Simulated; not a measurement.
# CaO (Fm-3m): H_O, q = +1

Wanted: the geometry of H_O at charge +1 in CaO (Fm-3m), and the states that it brings. We take a cell of 54 host atoms with 1 O taken out and 1 H put in.

Program: an electronic-structure code. Level of theory: plane-wave PAW DFT, r2SCAN; relaxation and single points of a defect supercell at fixed charge in a uniform background. Results are calculated unless marked as measured.

## (1) Starting point

The cell holds 54 atoms: 27 Ca, 26 O and 1 H. Its edges and angles: a = 10.173 Å, b = 10.173 Å, c = 10.173 Å, α = 60.0°, β = 60.0°, γ = 60.0°. It derives from CaO (space group Fm-3m). Nearest the centre at fractional (0.500, 0.500, 0.500): H28 at 0.00 Å, Ca51 at 2.40 Å, Ca47 at 2.40 Å, Ca35 at 2.40 Å, Ca45 at 2.40 Å, Ca29 at 2.40 Å, Ca33 at 2.40 Å, O22 at 3.39 Å. The cell carries charge +1.

Known beforehand: the electronic dielectric constant, 3.85, and the static one, 16.67, computed on the host (DFPT, PBEsol, on the r2SCAN cell), and a cell off the functional's own equilibrium shifts the ionic part.

The cell's shortest repeat is 10.2 Å.

## (2) Geometry, r2SCAN

Random displacements of about 0.05 Å break the site symmetry at the start, so that the relaxation can reach a distorted minimum if there is one. Forces are taken at one point at (¼, ¼, ¼). The cell holds 1 electron fewer than the neutral one, with a uniform background that keeps it neutral on the whole.

qp1.relax/input.yaml reads:

```yaml
crystal:
  lattice:
    - [0.0, 7.19307716, 7.19307716]
    - [7.19307716, 0.0, 7.19307716]
    - [7.19307716, 7.19307716, 0.0]
  atoms:
    - { symbol: Ca, position: [0.0, 0.0, 0.0] }
    - { symbol: O, position: [0.16666667, 0.16666667, 0.16666667] }
    - { symbol: Ca, position: [0.0, 0.0, 0.33333333] }
    - { symbol: O, position: [0.16666667, 0.16666667, 0.5] }
    - { symbol: Ca, position: [0.0, 0.0, 0.66666667] }
    - { symbol: O, position: [0.16666667, 0.16666667, 0.83333333] }
    - { symbol: Ca, position: [0.0, 0.33333333, 0.0] }
    - { symbol: O, position: [0.16666667, 0.5, 0.16666667] }
    - { symbol: Ca, position: [0.0, 0.33333333, 0.33333333] }
    - { symbol: O, position: [0.16666667, 0.5, 0.5] }
    - { symbol: Ca, position: [0.0, 0.33333333, 0.66666667] }
    - { symbol: O, position: [0.16666667, 0.5, 0.83333333] }
    - { symbol: Ca, position: [0.0, 0.66666667, 0.0] }
    - { symbol: O, position: [0.16666667, 0.83333333, 0.16666667] }
    - { symbol: Ca, position: [0.0, 0.66666667, 0.33333333] }
    - { symbol: O, position: [0.16666667, 0.83333333, 0.5] }
    - { symbol: Ca, position: [0.0, 0.66666667, 0.66666667] }
    - { symbol: O, position: [0.16666667, 0.83333333, 0.83333333] }
    - { symbol: Ca, position: [0.33333333, 0.0, 0.0] }
    - { symbol: O, position: [0.5, 0.16666667, 0.16666667] }
    - { symbol: Ca, position: [0.33333333, 0.0, 0.33333333] }
    - { symbol: O, position: [0.5, 0.16666667, 0.5] }
    - { symbol: Ca, position: [0.33333333, 0.0, 0.66666667] }
    - { symbol: O, position: [0.5, 0.16666667, 0.83333333] }
    - { symbol: Ca, position: [0.33333333, 0.33333333, 0.0] }
    - { symbol: O, position: [0.5, 0.5, 0.16666667] }
    - { symbol: Ca, position: [0.33333333, 0.33333333, 0.33333333] }
    - { symbol: H, position: [0.5, 0.5, 0.5] }
    - { symbol: Ca, position: [0.33333333, 0.33333333, 0.66666667] }
    - { symbol: O, position: [0.5, 0.5, 0.83333333] }
    - { symbol: Ca, position: [0.33333333, 0.66666667, 0.0] }
    - { symbol: O, position: [0.5, 0.83333333, 0.16666667] }
    - { symbol: Ca, position: [0.33333333, 0.66666667, 0.33333333] }
    - { symbol: O, position: [0.5, 0.83333333, 0.5] }
    - { symbol: Ca, position: [0.33333333, 0.66666667, 0.66666667] }
    - { symbol: O, position: [0.5, 0.83333333, 0.83333333] }
    - { symbol: Ca, position: [0.66666667, 0.0, 0.0] }
    - { symbol: O, position: [0.83333333, 0.16666667, 0.16666667] }
    - { symbol: Ca, position: [0.66666667, 0.0, 0.33333333] }
    - { symbol: O, position: [0.83333333, 0.16666667, 0.5] }
    - { symbol: Ca, position: [0.66666667, 0.0, 0.66666667] }
    - { symbol: O, position: [0.83333333, 0.16666667, 0.83333333] }
    - { symbol: Ca, position: [0.66666667, 0.33333333, 0.0] }
    - { symbol: O, position: [0.83333333, 0.5, 0.16666667] }
    - { symbol: Ca, position: [0.66666667, 0.33333333, 0.33333333] }
    - { symbol: O, position: [0.83333333, 0.5, 0.5] }
    - { symbol: Ca, position: [0.66666667, 0.33333333, 0.66666667] }
    - { symbol: O, position: [0.83333333, 0.5, 0.83333333] }
    - { symbol: Ca, position: [0.66666667, 0.66666667, 0.0] }
    - { symbol: O, position: [0.83333333, 0.83333333, 0.16666667] }
    - { symbol: Ca, position: [0.66666667, 0.66666667, 0.33333333] }
    - { symbol: O, position: [0.83333333, 0.83333333, 0.5] }
    - { symbol: Ca, position: [0.66666667, 0.66666667, 0.66666667] }
    - { symbol: O, position: [0.83333333, 0.83333333, 0.83333333] }
  host:
    repeats: [3, 3, 3]
    atoms:
      - { symbol: Ca, position: [0.0, 0.0, 0.0] }
      - { symbol: O, position: [0.5, 0.5, 0.5] }
total_charge: 1
basis:
  ecutwfc: 500
  xc_grid: 2
hamiltonian:
  xc: r2scan
  pseudopotentials: { kind: paw, paw: { folder: soft_1 } }
kpoints:
  mp_grid: { grid: [1, 1, 1], shift: [0.25, 0.25, 0.25] }
scf:
  occupations: { method: fixed }
  max_iter: 100
output:
  forces: true
  charged_corrections:
    epsilon: 3.85
    static_epsilon: 16.67
    defect_position: [0.5, 0.5, 0.5]
relax:
  f_tol: 0.02
  max_steps: 80
  random_displacement: { amplitude: 0.05, seed: 1966 }
checkpoint:
  write: "../qp1.relax.run"
  compress: false
  write_wavefunctions: true
  write_every: 100000
```

Command:

```bash
$ dft run input.yaml --threads 4 --pin off --max-ram 15073MiB --backend cpu --events-out ev --progress --plain --runs-dir out
```

Numbers of over 12 decimals in the logs are rounded to 6 here.

The log of the run:

```text
[... repeated set-up lines and file paths are left out, and long positions are rounded to six places ...]
Engine: dft, aarch64-unknown-linux-gnu
Pseudopotentials: kind: paw
Pseudopotential: Ca, paw, valence charge 10, recommended cutoff 500 eV (meta_gga), soft_1/Ca.paw
Pseudopotential: O, paw, valence charge 6, recommended cutoff 500 eV (meta_gga), soft_1/O.paw
Pseudopotential: H, paw, valence charge 1, recommended cutoff 500 eV (meta_gga), soft_1/H.paw
Functional definition: r2SCAN
  parameter k0 = 0.174
  parameter k1 = 0.065
  parameter a1 = 4.9479
  exchange = r2scan_x(k0 = k0, k1 = k1, a1 = a1)
  correlation = r2scan_c
Crystal: 54 atoms, lattice volume = 744.345 Å³
Basis set: ecut = 500 eV, 18883 PW (Γ), exchange–correlation on 150×150×150 points (8 copies of the dense FFT grid, shifted against one another)
Bands: 267, of which v1, the nominal top of the filled ones, is band 213 counted from 1 (212 counted from 0)
Symmetry: 1 space group operations
k-points: 1
Non-local potential: Ca, projectors of the file, l = 0: 3, l = 1: 2, l = 2: 2
Non-local potential: O, projectors of the file, l = 0: 2, l = 1: 2, l = 2: 1
Non-local potential: H, projectors of the file, l = 0: 2, l = 1: 1
PAW form: soft (Blöchl's): semilocal exchange-correlation on the pseudo side does not see the compensation charge
PAW frozen core: Ca, regenerated for the run's functional (the file was generated under x = pbe(κ = 0.804, μ = 0.219515), c = pbe(β = 0.066725))
PAW frozen core: O, regenerated for the run's functional (the file was generated under x = pbe(κ = 0.804, μ = 0.219515), c = pbe(β = 0.066725))
PAW one-centre angular grid: Ca, 302 points (default); XC on 160 Gauss nodes
PAW one-centre angular grid: O, 302 points (default); XC on 160 Gauss nodes
PAW one-centre angular grid: H, 302 points (default); XC on 160 Gauss nodes
Initial density: superposition of atomic densities (chi_scale 0.1, normalization cell, long waves kept (reshape's long-wave potential 0.31 eV rms))
Initial wavefunctions: pseudopotential atomic-orbital guess
Functional: x = r2scan, c = r2scan; τ floored in thin density (d = 2e-4 eV/Å³)
SCF iter   1: F=—  HF=-64099.225666 eV  |F-HF|=—  |Δ(HF+E_count)|=         —  Δρ=8.82e-2  dr2=5.24e1  dr2_τ=1.19e0  ethr=3.10e-3  ⟨swp⟩=9.0  Hψ=1417  notcnv=0  defer=51
preconditioner: auto → Resta (q_TF=auto, 2.486 Å⁻¹)  ε∞=3.0  [insulator: Δε(μ)=2.782 eV  Ē_g=18.381 eV  n_scr=180 (ndim 8)  ℏωp=26.3 eV  f_vac=0.000  ε∞_Penn≈3.0]
SCF iter   2: F=—  HF=-64093.900669 eV  |F-HF|=—  |Δ(HF+E_count)|=    5.32e0  Δρ=3.77e-2  dr2=1.16e1  dr2_τ=1.68e0  ethr=3.10e-3  ⟨swp⟩=5.0  Hψ=521  notcnv=0  defer=49
SCF iter   3: F=—  HF=-64093.398273 eV  |F-HF|=—  |Δ(HF+E_count)|=   5.02e-1  Δρ=1.83e-2  dr2=2.53e0  dr2_τ=1.76e-1  ethr=2.73e-3  ⟨swp⟩=2.0  Hψ=356  notcnv=0  defer=48
SCF iter   4: F=—  HF=-64094.347674 eV  |F-HF|=—  |Δ(HF+E_count)|=   9.49e-1  Δρ=4.75e-3  dr2=1.44e-1  dr2_τ=1.11e-2  ethr=5.94e-4  ⟨swp⟩=3.0  Hψ=503  notcnv=0  defer=49
SCF iter   5: F=—  HF=-64094.399403 eV  |F-HF|=—  |Δ(HF+E_count)|=   5.17e-2  Δρ=1.82e-3  dr2=1.95e-2  dr2_τ=2.38e-3  ethr=3.37e-5  ⟨swp⟩=5.0  Hψ=439  notcnv=0  defer=52
SCF iter   6: F=—  HF=-64094.397009 eV  |F-HF|=—  |Δ(HF+E_count)|=   2.39e-3  Δρ=5.06e-4  dr2=1.20e-3  dr2_τ=2.15e-4  ethr=4.57e-6  ⟨swp⟩=2.0  Hψ=326  notcnv=0  defer=52
SCF iter   7: F=—  HF=-64094.399139 eV  |F-HF|=—  |Δ(HF+E_count)|=   2.13e-3  Δρ=1.15e-4  dr2=5.36e-5  dr2_τ=1.01e-5  ethr=2.83e-7  ⟨swp⟩=2.0  Hψ=373  notcnv=0  defer=52
SCF iter   8: F=-64094.399200 eV  HF=-64094.399206 eV  |F-HF|=5.95e-6  |Δ(HF+E_count)|=   6.76e-5  Δρ=4.28e-5  dr2=9.88e-6  dr2_τ=1.27e-6  ethr=2.35e-9  ⟨swp⟩=4.0  Hψ=776  notcnv=0
SCF 1 converged in 8 iterations: F = -64094.399200 eV  dr2 = 9.88e-6
  greatest PAW one-centre occupation: 0.995 electrons in one spin orbital (limit 2), on the Ca atom at site 12 (counted from 0), in its partial waves of l = 0
relax step   1: F+E_penalty+E_count = -64094.39920031 eV  Δ(F+E_penalty+E_count) = +0.000e0 eV  max|allowed force component| = 1.784e0 eV/Å  Δτ_max = 0.0000 Å  (8 SCF iters, dr2 threshold 1.00e-5 eV, accepted)
[... the SCF cycles and remarks between the steps are left out from here to the last step ...]
relax step   2: F+E_penalty+E_count = -64095.12873430 eV  Δ(F+E_penalty+E_count) = -7.295e-1 eV  max|allowed force component| = 9.132e-1 eV/Å  Δτ_max = 0.1949 Å  (6 SCF iters, dr2 threshold 1.00e-4 eV, accepted)
relax step   3: F+E_penalty+E_count = -64095.31976041 eV  Δ(F+E_penalty+E_count) = -1.910e-1 eV  max|allowed force component| = 5.406e-1 eV/Å  Δτ_max = 0.1911 Å  (6 SCF iters, dr2 threshold 5.21e-5 eV, accepted)
relax step   4: F+E_penalty+E_count = -64095.38742511 eV  Δ(F+E_penalty+E_count) = -6.766e-2 eV  max|allowed force component| = 7.603e-2 eV/Å  Δτ_max = 0.1999 Å  (5 SCF iters, dr2 threshold 7.66e-5 eV, accepted)
SCF iter   1: F=—  HF=-64095.386931 eV  |F-HF|=—  |Δ(HF+E_count)|=         —  Δρ=3.66e-4  dr2=8.57e-4  dr2_τ=1.03e-2  ethr=2.47e-6  ⟨swp⟩=5.0  Hψ=472  notcnv=0  defer=51
SCF iter   2: F=—  HF=-64095.387665 eV  |F-HF|=—  |Δ(HF+E_count)|=   7.34e-4  Δρ=1.78e-4  dr2=2.42e-4  dr2_τ=1.59e-5  ethr=2.01e-7  ⟨swp⟩=2.0  Hψ=500  notcnv=0  defer=51
SCF iter   3: F=—  HF=-64095.387634 eV  |F-HF|=—  |Δ(HF+E_count)|=   3.05e-5  Δρ=8.80e-5  dr2=4.71e-5  dr2_τ=6.95e-6  ethr=5.69e-8  ⟨swp⟩=2.0  Hψ=403  notcnv=0  defer=45
SCF iter   4: F=—  HF=-64095.389080 eV  |F-HF|=—  |Δ(HF+E_count)|=   1.45e-3  Δρ=2.38e-5  dr2=3.14e-6  dr2_τ=6.03e-7  ethr=1.11e-8  ⟨swp⟩=2.0  Hψ=327  notcnv=0  defer=45
SCF iter   5: F=—  HF=-64095.389081 eV  |F-HF|=—  |Δ(HF+E_count)|=   1.32e-6  Δρ=7.13e-6  dr2=2.76e-7  dr2_τ=5.00e-8  ethr=7.36e-10  ⟨swp⟩=2.0  Hψ=330  notcnv=0  defer=45
SCF iter   6: F=-64095.389082 eV  HF=-64095.389082 eV  |F-HF|=1.58e-8  |Δ(HF+E_count)|=   2.00e-7  Δρ=2.10e-6  dr2=1.81e-8  dr2_τ=2.17e-9  ethr=2.35e-11  ⟨swp⟩=3.0  Hψ=697  notcnv=0
SCF 5 converged in 6 iterations: F = -64095.389082 eV  dr2 = 1.81e-8
relax step   5: F+E_penalty+E_count = -64095.38908166 eV  Δ(F+E_penalty+E_count) = -1.657e-3 eV  max|allowed force component| = 3.123e-3 eV/Å  Δτ_max = 0.0087 Å  (6 SCF iters, accepted)
NSCF: frozen V_eff on 1 k-points
the band table was solved once a step of the walk had ended and its energy, with any forces and stress, was formed, with the checks that follow a solve (1230 applications of the Hamiltonian). They found nothing against the state; [...]
iter 1 solved again at ethr=4.28e-12 eV; its pass at ethr=3.10e-3 eV (dr2=1.82e-8 eV) is discarded
SCF iter   1: F=—  HF=-64095.389082 eV  |F-HF|=—  |Δ(HF+E_count)|=         —  Δρ=2.10e-6  dr2=1.82e-8  dr2_τ=2.17e-9  ethr=4.28e-12  ⟨swp⟩=1.0  Hψ=745  notcnv=0
SCF iter   2: F=-64095.389082 eV  HF=-64095.389082 eV  |F-HF|=6.82e-9  |Δ(HF+E_count)|=   1.16e-8  Δρ=1.21e-6  dr2=6.48e-9  dr2_τ=7.79e-10  ethr=4.26e-12  ⟨swp⟩=3.0  Hψ=485  notcnv=0
SCF 6 converged in 2 iterations: F = -64095.389082 eV  dr2 = 6.48e-9
NSCF: frozen V_eff on 1 k-points
the band table was solved once a step of the walk had ended and its energy, with any forces and stress, was formed, with the checks that follow a solve (867 applications of the Hamiltonian). They found nothing against the state; [...]
SCF converged after 2 iterations
Free energy (F): -64095.389082 eV
Harris-Foulkes:  -64095.389082 eV  (|F-HF|=6.82e-9)
Internal energy: -64095.389082 eV  (E = F + TS)
E sigma→0 (E₀):  -64095.389082 eV
Fermi energy:    7.279052 eV
--- Per-component energies (eV) ---
  E_band       = -3076.110519
  E_kinetic    = 11353.396882
  E_local      = -24145.044215  (includes V_loc(G=0)·N_el)
  E_nonlocal   = 3762.226868
  E_hartree    = 8064.087075
  E_xc         = -5333.836544
  E_vxc        = -7593.326320  (∫ρ·V_xc dr)
  E_paw        = -27801.702112  (= ΣΔE_a)
  E_vpaw       = -3047.397831  (= ΣTr[D̂ρ^β])
  E_aug_tail   = 0.006835  (compensation charges beyond the density's cutoff)
  E_vtau       = 465.853323  (kinetic-family band-sum trace: ∫τ·v_τ [+ j·A + Jᵃ·Aᵃ] dr)
  E_ewald      = -29987.735433
  E_core_change = -6.788439  (= ΣΔE_core)
  E_smearing   = -0.000000  (= −TS)
  E_closure    = -0.000000  (closes the sum)
  E_deformation_potential = 19.228281  (in the stress; not in F)
  Σ components = -64095.389082   (vs F -64095.389082, Δ=0.00e0)
--- Forces (eV/Å), atoms counted from 1 ---
  atom   1  Ca    -0.00091359    -0.00000621     0.00063135
  atom   2  O     -0.00086547     0.00133427     0.00200867
  [... 9 atoms left out ...]
  atom  12  O     -0.00036890     0.00042865     0.00196903
  [... 15 atoms left out ...]
  atom  28  H     -0.00025215     0.00136493     0.00026592
  atom  29  Ca    -0.00422418    -0.00154813     0.00139121
  atom  30  O      0.00037083    -0.00070935     0.00047069
  [... 1 atom left out ...]
  atom  32  O     -0.00101175    -0.00039702     0.00052926
  atom  33  Ca    -0.00113422     0.00089011    -0.00095272
  [... 1 atom left out ...]
  atom  35  Ca    -0.00016326     0.00011825     0.00384894
  [... 9 atoms left out ...]
  atom  45  Ca    -0.00207436     0.00130970    -0.00226306
  [... 1 atom left out ...]
  atom  47  Ca    -0.00233087     0.00035321     0.00268903
  [... 3 atoms left out ...]
  atom  51  Ca     0.00085088     0.00173535    -0.00092329
  [... 3 atoms left out ...]
  max |Σ_I F_I| component: 5.99e-2 eV/Å
--- Charged-cell corrections in eV (Makov–Payne, q = +1.000 e, ε = 16.670) ---
  F (periodic)     = -64095.389082  (uncorrected; the corrections below are reported, never added to it)
  E_corr1          = +0.137647  (monopole, q²α_M/2εL)
  F Makov-Payne    = -64095.251434  (F + E_corr1; no measured alignment; for a localised charge, not one spread in a band: unchecked)
  no potential alignment in this run, which stands beside a crystal: run the host's input off dft write-host-input, and read the two finished runs by dft place-levels (neither reads a slab, a wire or a sheet, whose cell leaves a vacuum)
--- Band table (eV) ---
  k-point 0: bands = ["-31.7560", "-31.7321", "-31.7297", "-31.7295", [... 259 left out ...] "15.7452", "15.7473", "15.8120", "15.8122"]
--- Relaxed structure (5 steps of the walk, 5 accepted, 0 SCFs on fresh bases) ---
  F+E_penalty+E_count = -64095.38908166 eV   max|allowed force component| = 3.123e-3 eV/Å
  atoms:
    - { symbol: Ca, position: [0.000805, -0.000300, -0.000509] }
    - { symbol: O, position: [0.167191, 0.166089, 0.165888] }
    [... 9 atoms left out ...]
    - { symbol: O, position: [0.170071, 0.499687, 0.830224] }
    [... 15 atoms left out ...]
    - { symbol: H, position: [0.500684, 0.499763, 0.499505] }
    - { symbol: Ca, position: [0.327163, 0.326115, 0.672962] }
    - { symbol: O, position: [0.500829, 0.499737, 0.830184] }
    [... 1 atom left out ...]
    - { symbol: O, position: [0.500801, 0.830368, 0.168807] }
    - { symbol: Ca, position: [0.327191, 0.673134, 0.325897] }
    [... 1 atom left out ...]
    - { symbol: Ca, position: [0.327339, 0.673276, 0.673125] }
    [... 9 atoms left out ...]
    - { symbol: Ca, position: [0.674186, 0.326160, 0.325890] }
    [... 1 atom left out ...]
    - { symbol: Ca, position: [0.674331, 0.326302, 0.673119] }
    [... 3 atoms left out ...]
    - { symbol: Ca, position: [0.674375, 0.673304, 0.326065] }
    [... 3 atoms left out ...]
```

Run time: 89 s. Hardware: 4 threads of Arm Neoverse V1, shared host; peak memory 1.9 GiB; 5.7 min of CPU time.

Step by step:

```
step  energy less that of the first step (eV)  largest force component (eV/Å)
   1                                   0.0000                          1.7837
   2                                  -0.7295                          0.9132
   3                                  -0.9206                          0.5406
   4                                  -0.9882                          0.0760
   5                                  -0.9899                          0.0031
```

The atoms that moved most (Å, from the sites as typed, ahead of the random displacement, the mean shift of all atoms taken out):

```
atom      dx      dy      dz  length
Ca29  -0.001  -0.001  -0.100   0.100
Ca35   0.100   0.001   0.001   0.100
Ca33  -0.001  -0.100  -0.001   0.100
Ca51   0.001   0.001   0.100   0.100
Ca47   0.002   0.100   0.001   0.100
Ca45  -0.099  -0.001  -0.001   0.099
 O44   0.019   0.000  -0.019   0.027
 O32   0.000   0.019  -0.019   0.027
```

The largest force component ends at 0.0031 eV/Å, within the tolerance of 0.02 eV/Å. The energy fell by 0.99 eV, counted from the randomly displaced start.

Neighbours of H28 at the end:

```
atom  distance (Å)
Ca33         2.497
Ca35         2.497
Ca29         2.497
Ca45         2.498
Ca51         2.498
Ca47         2.498
 O16         3.363
 O32         3.364
 O10         3.364
 O12         3.364
 O24         3.364
 O26         3.364
 O34         3.364
 O44         3.364
 O30         3.364
 O22         3.364
```

(Part 1 of 2 ends here.)

[Logs are printed without paths, hosts, clocks, repeated set-up lines and the standing remarks that a program may print on its own settings, such as how far it seeks lower states.]

[Hosts, paths, dates, database ids (printed as entryN), source tags and the programs' standing remarks are cut or masked in the printed files.]

[A defect's name tells the site on which it was built; relaxed atoms can leave that site.]

[For some hosts the program warned that the k-mesh of the response run may be too coarse for force constants and the static dielectric constant; such warnings are not shown here.]
